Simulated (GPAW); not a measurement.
Records of electronic-structure calculations.

How SiO2 (Stishovite) absorbs and reflects light. Symmetry: P4_2/mnm, No. 136, tetragonal system. The conventional cell has a = 4.092 Å, b = 4.092 Å, c = 2.611 Å, α = 90.00°, β = 90.00°, γ = 90.00°. Si has 6 O at 1.72 to 1.77 Å nearest. Nearest to O lie 3 Si at 1.72 to 1.77 Å. Farther neighbours and most contacts between anions are not listed. The calculation used DFT, PBE, plane-wave PAW (GPAW data sets), scalar-relativistic, RPA, optical limit (and 2 further levels or steps) in GPAW 26.7.0, with response mesh 7×7×11, line width 0.12 eV, local field cutoff 50 eV, cutoff 550 eV, RPA kernel in one of its runs. The electronic dielectric constant ε∞, mean over x, y and z (by symmetry where fewer were run) (RPA) is 3.18 and the main peak of Im epsilon, first axis is 13.2 eV. It took 3 runs, 2.8 min in all on 1 thread of Arm Neoverse V1, shared host (the runs of this entry). At this level (PBE, RPA) SiO2 has a mean ε∞ = 3.18 and n = 1.77 at 1550 nm (E ∥ x), and Im ε peaks at 13.2 eV (E ∥ x). On the mesh the gap is 6.81 eV and the least direct gap 6.81 eV. The atoms keep their fractional positions in the strained cell; they aren't relaxed. In this version of GPAW the matrix elements of the optical limit are incomplete, which can lower ε − 1 by up to a tenth where first-row anions or d states rule, and shift it by more in d metals. Excitons and phonon-assisted transitions are missing; PBE gaps are as a rule too small, which pulls the onset down and ε∞ up. Distinct maxima of Im ε, read by a parabola through the highest points, lie at 8.81 eV (0.86), 11.00 eV (3.0) and 13.24 eV (5.4) for E ∥ x.

```xyz
6
Lattice="4.0920 0.0000 0.0000 0.0000 4.0920 0.0000 0.0000 0.0000 2.6108" Properties=species:S:1:pos:R:3 pbc="T T T"
Si    2.0460    2.0460    1.3054
Si    0.0000    0.0000    0.0000
O     3.2978    0.7943    1.3054
O     2.8403    2.8403    0.0000
O     0.7943    3.2978    1.3054
O     1.2518    1.2518    0.0000
```

How BN absorbs and reflects light. The structure is hexagonal, space group P6_3/mmc (No. 194). The conventional cell has a = 2.498 Å, b = 2.498 Å, c = 6.636 Å, α = 90.00°, β = 90.00°, γ = 120.00°. Nearest to N lie 3 B at 1.44 Å. Nearest to B lie 3 N at 1.44 Å. Farther neighbours and most contacts between anions are not listed. The calculation used DFT, PBE, plane-wave PAW (GPAW data sets), scalar-relativistic, RPA, optical limit (and 2 further levels or steps) in GPAW 26.7.0, with response mesh 18×18×6, line width 0.2 eV, local field cutoff 60 eV, cutoff 500 eV, RPA kernel in one of its runs. The electronic dielectric constant ε∞, mean over x, y and z (by symmetry where fewer were run) (RPA) is 3.93. The main peak of Im epsilon, first axis is 5.69 eV. The centre of weight of the strongest loss peak in the window, first axis is 27.0 eV. It took 3 runs, 3.8 min in all on 1 thread of Arm Neoverse V1, shared host (the runs of this entry). At this level (PBE, RPA) BN has a mean ε∞ = 3.93 and n = 2.16 at 1550 nm (E ∥ x), and Im ε peaks at 5.7 eV (E ∥ x). On the mesh the gap is 4.22 eV and the least direct gap 4.63 eV, so on this mesh the band edges lie at different points. The database entry behind the starting cell differs from later determinations by our own check (about 0.3 % short, minor phase). Excitons and phonon-assisted transitions are missing; PBE gaps are as a rule too small, which pulls the onset down and ε∞ up. Distinct maxima of Im ε, read by a parabola through the highest points, lie at 5.69 eV (9.9) and 14.13 eV (7.2) for E ∥ x.

[Machine, clock and banner lines and Python warnings are left out of the logs.]

[Logs are printed without paths, hosts, clocks, repeated set-up lines and the standing remarks that a program may print on its own settings, such as how far it seeks lower states.]

[Hosts, paths, dates, database ids (printed as entryN), source tags and the programs' standing remarks are cut or masked in the printed files.]
